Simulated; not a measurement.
# Bands by layer and vacuum level of monolayer GeS, strain +5 %, part 3 of 3

How far below the vacuum do the levels of monolayer GeS, strain +5 % lie, and where along the normal do they sit?

DFT, PBEsol, plane-wave PAW, scalar-relativistic; PAW set soft_1.

So far, gap on the k-mesh (eV): step 2 (the crystal that the slab is cut from) 1.05.

## 4. Layer-resolved bands, DOS and potential (continued)

The intensity has structure finer than the step of the table below, so its rows give means over 2 eV, whole bins alone (the curve runs from -26.0 to 1.41 eV). Peaks (eV: height): Ge K-beta valence -12.5: 28.5, -3.0: 100.0; Ge K-beta valence, E along x -12.4: 30.9, -3.2: 108; Ge K-beta valence, E along y -12.5: 25.6, -2.9: 99.4; Ge K-beta valence, E along z -12.6: 29.2, -0.8: 128; Ge L3-N1 -12.9: 19.4, -7.6: 99.8, -0.7: 42.4.

Shapes are the site's partial DOS without matrix elements, which overweights lines from ligand s bands. The intensity by emission energy less the core level's binding energy, zero at the valence-band maximum; means over each step; 7 of 10 lines; values in % of the unpolarised maximum:

| emission energy less the core level's binding energy (eV) | Ge K-beta valence | Ge K-beta valence, E along x | Ge K-beta valence, E along y | Ge K-beta valence, E along z | Ge L3-N1 | S K-beta | S K-beta, E along x |
| --- | --- | --- | --- | --- | --- | --- | --- |
| -24 | 0.823 | 0.812 | 0.778 | 0.878 | 0.286 | 0.351 | 0.344 |
| -22 | 1.05 | 1.04 | 0.996 | 1.13 | 0.382 | 0.200 | 0.197 |
| -20 | 1.48 | 1.47 | 1.39 | 1.59 | 0.550 | 0.208 | 0.206 |
| -18 | 2.39 | 2.39 | 2.22 | 2.57 | 0.900 | 0.272 | 0.269 |
| -16 | 5.06 | 5.02 | 4.61 | 5.53 | 2.06 | 0.405 | 0.395 |
| -14 | 16.4 | 16.5 | 14.8 | 17.9 | 11.3 | 1.08 | 0.969 |
| -12 | 24.5 | 26.7 | 22.0 | 24.9 | 13.7 | 1.64 | 1.55 |
| -10 | 11.4 | 12.3 | 10.7 | 11.3 | 10.7 | 2.36 | 2.53 |
| -8 | 13.8 | 14.8 | 13.8 | 12.8 | 71.0 | 17.1 | 18.8 |
| -6 | 25.9 | 28.3 | 26.9 | 22.4 | 43.1 | 15.3 | 15.6 |
| -4 | 77.1 | 86.8 | 77.9 | 66.4 | 15.9 | 60.0 | 65.8 |
| -2 | 91.7 | 79.6 | 91.5 | 104 | 20.1 | 87.5 | 81.5 |
| 0 | 56.4 | 24.8 | 51.5 | 92.8 | 24.8 | 42.4 | 31.7 |

Shapes are the site's partial DOS without matrix elements, which overweights lines from ligand s bands. Emission peaks, by row:

| line | energy (eV) | height (%) |
| --- | --- | --- |
| Ge K-beta valence | -12.46 | 28.55 |
| Ge K-beta valence | -2.965 | 100 |
| Ge K-beta valence, E along x | -12.41 | 30.93 |
| Ge K-beta valence, E along x | -3.215 | 108.3 |
| Ge K-beta valence, E along y | -12.51 | 25.62 |
| Ge K-beta valence, E along y | -2.915 | 99.38 |
| Ge K-beta valence, E along z | -12.56 | 29.2 |
| Ge K-beta valence, E along z | -0.8149 | 127.7 |
| Ge L3-N1 | -12.91 | 19.37 |
| Ge L3-N1 | -7.565 | 100 |
| Ge L3-N1 | -3.465 | 15.9 |
| Ge L3-N1 | -0.7149 | 42.45 |
| S K-beta | -7.515 | 24.88 |
| S K-beta | -2.365 | 100 |
| S K-beta | -0.8149 | 77.5 |
| S K-beta, E along x | -7.515 | 27.2 |
| S K-beta, E along x | -3.315 | 95.36 |
| S K-beta, E along y | -7.465 | 22.03 |
| S K-beta, E along y | -2.365 | 110.1 |
| S K-beta, E along y | -0.7649 | 84.02 |
| S K-beta, E along z | -7.515 | 25.43 |
| S K-beta, E along z | -2.415 | 102.2 |
| S K-beta, E along z | -0.6649 | 83.77 |
| S L2,3 | -12.31 | 100 |
| S L2,3 | -7.215 | 11.17 |

The spectra weight each projected shell by its atomic cross section (Dirac–Hartree–Slater) and angular factor, for linear light with the analyser at 0° from the polarisation. Broadening, on top of any smearing of the DOS itself: a Gaussian of 0.35 eV and a Lorentzian of 0.05 eV plus 0.03 times the binding energy (full widths), Fermi edge at 300 K. Each atom is damped by exp[−depth/(λ cos θ)], θ = 45° from the normal, λ from the universal curve. Curves are cut 10 eV under the photon energy, above any shell that the free atom's threshold puts out of reach, or at the lower edge of the window: 11.1 eV at 21.2 eV, 26 eV at 60 eV, 26 eV at 150 eV, 26 eV at 1486.7 eV and 26 eV at 9251.7 eV. Dipole terms alone, which is rough above 3 keV; no background, satellites or final-state effects.

Share of each shell in the spectrum's area (%), by photon energy:

| shell | 21.2 eV | 60 eV | 150 eV | 1486.7 eV | 9251.7 eV |
| --- | --- | --- | --- | --- | --- |
| Ge 4s | 0.0 | 6.1 | 1.4 | 8.0 | 50.0 |
| Ge 4p | 20.2 | 0.6 | 0.4 | 3.4 | 4.8 |
| Ge 3d | 0.0 | 55.8 | 88.4 | 74.3 | 13.3 |
| S 3s | 0.0 | 14.4 | 2.9 | 9.8 | 30.2 |
| S 3p | 79.7 | 23.2 | 6.9 | 4.6 | 1.7 |

Regions along c: top from 10.0 to 14.1 Å, middle from 8.2 to 9.4 Å. The top region's edge passes close to a layer, so the weights are only a guide.

States with weight above 0.08 nearest the zero at X of the zone, within the window kept, -6.9 to 4.3 eV (levels that the program groups as degenerate share a row):

| E (eV) | weight, total | weight, top | weight, middle |
| --- | --- | --- | --- |
| -3.19 | 2.00 | 0.41 | 0.58 |
| -2.09 | 2.00 | 0.44 | 0.49 |
| -0.92 | 2.00 | 0.58 | 0.39 |
| 2.10 | 2.00 | 0.53 | 0.32 |
| 3.04 | 2.00 | 0.51 | 0.31 |
| 4.21 | 2.00 | 0.62 | 0.26 |

States with weight above 0.08 nearest the zero at Γ of the zone, within the window kept, -6.9 to 4.3 eV (levels that the program groups as degenerate share a row):

| E (eV) | weight, total | weight, top | weight, middle |
| --- | --- | --- | --- |
| -3.88 | 1.00 | 0.30 | 0.26 |
| -3.16 | 1.00 | 0.19 | 0.28 |
| -3.08 | 1.00 | 0.17 | 0.24 |
| -1.61 | 1.00 | 0.22 | 0.12 |
| -1.14 | 1.00 | 0.26 | 0.11 |
| 0.00 | 1.00 | 0.34 | 0.22 |
| 2.26 | 1.00 | 0.32 | 0.14 |
| 2.46 | 1.00 | 0.20 | 0.25 |
| 3.05 | 1.00 | 0.24 | 0.18 |
| 3.98 | 1.00 | 0.20 | 0.23 |

States with weight above 0.08 nearest the zero at Y of the zone, within the window kept, -6.9 to 4.3 eV (levels that the program groups as degenerate share a row):

| E (eV) | weight, total | weight, top | weight, middle |
| --- | --- | --- | --- |
| -2.27 | 2.00 | 0.59 | 0.56 |
| -2.20 | 2.00 | 0.37 | 0.39 |
| -0.62 | 2.00 | 0.43 | 0.48 |
| 2.04 | 2.00 | 0.56 | 0.24 |
| 3.62 | 2.00 | 0.50 | 0.31 |
| 4.09 | 2.00 | 0.63 | 0.28 |

States with weight above 0.08 nearest the zero at S of the zone, within the window kept, -6.9 to 4.3 eV (levels that the program groups as degenerate share a row):

| E (eV) | weight, total | weight, top | weight, middle |
| --- | --- | --- | --- |
| -3.99 | 2.00 | 0.42 | 0.49 |
| -3.37 | 2.00 | 0.50 | 0.37 |
| -0.92 | 2.00 | 0.66 | 0.35 |
| 3.70 | 2.00 | 0.59 | 0.46 |

The largest force component on a free atom is 0.015 eV/Å, so the atoms are at rest for these settings too.

## 5. Results

| Item | Value |
| --- | --- |
| ionisation potential | 5.26 eV |
| electron affinity (Kohn–Sham) | 3.52 eV |

What this shows: The valence top of monolayer GeS, strain +5 % lies 5.26 eV below the vacuum and the lowest empty level 3.52 eV. The gap on the path is indirect, from Γ to a point between Γ and Y. The scalar-relativistic gap is 0.69 eV wider than in the crystal as given, the usual direction, since the bands that disperse along the stacking narrow in few sheets; relaxation of the sheet may add to it. At 21.2 eV the valence spectrum has its highest listed peaks within 10.7 eV at 0.8 eV (S 3p), 2.3 eV (S 3p) and 3.4 eV (S 3p). At 1486.7 eV the valence spectrum has its highest listed peaks within 13 eV at 0.8 eV (mixed, Ge 4s leading), 2.3 eV (S 3p), 3.4 eV (mixed, S 3p leading), 7.7 eV (Ge 4s) and 12.2 eV (S 3s), and the deeper Ge 3d line at 24.1 eV is higher still (without the spin–orbit splitting that a measurement shows). The shell named is the one with most of the intensity, cross sections included, not always the one with most states there. In the main run, from 1486.7 eV towards hard X-rays the Ge 4s share grows by 42 points, as its cross section falls more slowly with photon energy than those of the shells it gains on. The strain counts from the parent's lattice, not from this functional's own. Where the k-mesh misses a band edge that the path finds, ionisation potential and affinity are moved to the path's edges (step: bands). Semilocal functionals put filled localised shells such as Ge 3d too near the top of the filled states. The affinity uses the Kohn–Sham gap, which is too small, so the true affinity is lower and the true ionisation potential usually higher.

What the underlying runs cost (GeS, cutoff 420 eV), all on 4 threads of Intel Xeon 6975P-C (Granite Rapids), shared host:

| run | level | atoms | k-mesh | dense mesh | wall time |
| --- | --- | --- | --- | --- | --- |
| SCF and DOS | PBEsol | 8 | 4×8×6 | 4×12×10 | 10 s |
| relaxation of atoms | PBEsol+D3(BJ) | 4 | 6×6×1 | – | 5.4 s |
| SCF, states at listed k-points and DOS | PBEsol | 4 | 8×6×1 | – | 6.6 s |

[Hosts, paths, dates, database ids (printed as entryN), source tags and the programs' standing remarks are cut or masked in the printed files.]

[Maps of the electrostatic potential energy from the program leave out the sawtooth potential of an applied field or a dipole correction, so their vacuum need not be flat; work functions include it.]
